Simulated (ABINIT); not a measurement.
Two runs on BaTiO3 (R3m).

```xyz
5
Lattice="2.8274 1.6324 2.3184 -2.8274 1.6324 2.3184 0.0000 -3.2648 2.3184" Properties=species:S:1:pos:R:3 pbc="T T T"
Ba    0.0000    0.0000    0.0000
Ti    0.0000    0.0000    3.3698
O     0.0000    1.6033    2.3988
O    -1.3885   -0.8017    2.3988
O     1.3885   -0.8017    2.3988
```

The cell and positions come from the Crystallography Open Database and are kept as given unless a step says otherwise. Spin-orbit coupling is left out unless a run names it.

The first (ABINIT, G0W0 on LDA, norm-conserving files, 4×4×4 mesh, 79 bands, screening to 68.6 eV, Godby-Needs plasmon pole) moved the gap on the mesh from 2.35 eV to 4.25 eV.

Q: What gap does the second give (ABINIT, G0W0 on LDA, norm-conserving files, 4×4×4 mesh, 163 bands, screening to 123.5 eV, Godby-Needs plasmon pole)?

4.14 eV, that is −0.11 eV from the first. More bands and a higher cutoff deepen the correlation part, unequally for the two edges.

The 4×4×4 mesh is coarse for this cell, which bears on the long-range parts of exchange and screening.

The many-body steps are scalar-relativistic: spin-orbit coupling is not in them.

Wall times in the study that this comes from, which may hold more runs than are used here (ABINIT, LDA, BaTiO3, 5 atoms, cutoff 38 Ha), all on 4 MPI ranks of Arm Neoverse V2, shared host:

| run | k-mesh | bands | screening cutoff | frequencies | wall time |
| --- | --- | --- | --- | --- | --- |
| SCF | 6×6×6 | – | – | – | 51 s |
| states at fixed density | 4×4×4 | 503 | – | – | 4.8 min |
| screening | 4×4×4 | 79 | 2.5 Ha | plasmon pole | 34 s |
| G0W0 self-energy | 4×4×4 | 79 | 2.5 Ha | plasmon pole | 7.1 s |
| screening | 4×4×4 | 163 | 4.5 Ha | plasmon pole | 2.6 min |
| G0W0 self-energy | 4×4×4 | 163 | 4.5 Ha | plasmon pole | 28 s |

Each time is that of one step. Some steps read the files of earlier runs, which need not all be listed here.

[Paths, hosts, dates, memory and timing lines, banners, echoed tables and standing remarks are left out of the program output.]

[Logs are printed without paths, hosts, clocks, repeated set-up lines and the standing remarks that a program may print on its own settings, such as how far it seeks lower states.]

[Runs of the session that timed out or met a known fault of the program may be left out.]

[Hosts, paths, dates, database ids (printed as entryN), source tags and the programs' standing remarks are cut or masked in the printed files.]

[G0W0 gaps are taken among the corrected bands and points alone; a level outside them can change the order at an edge.]

[Where the unnamed code stands beside ABINIT at settings called matched, ABINIT's density can come from a denser mesh and the files from another edition; pairs whose starting gaps differed by over 0.03 eV were left out, so agreement reads better than it is.]
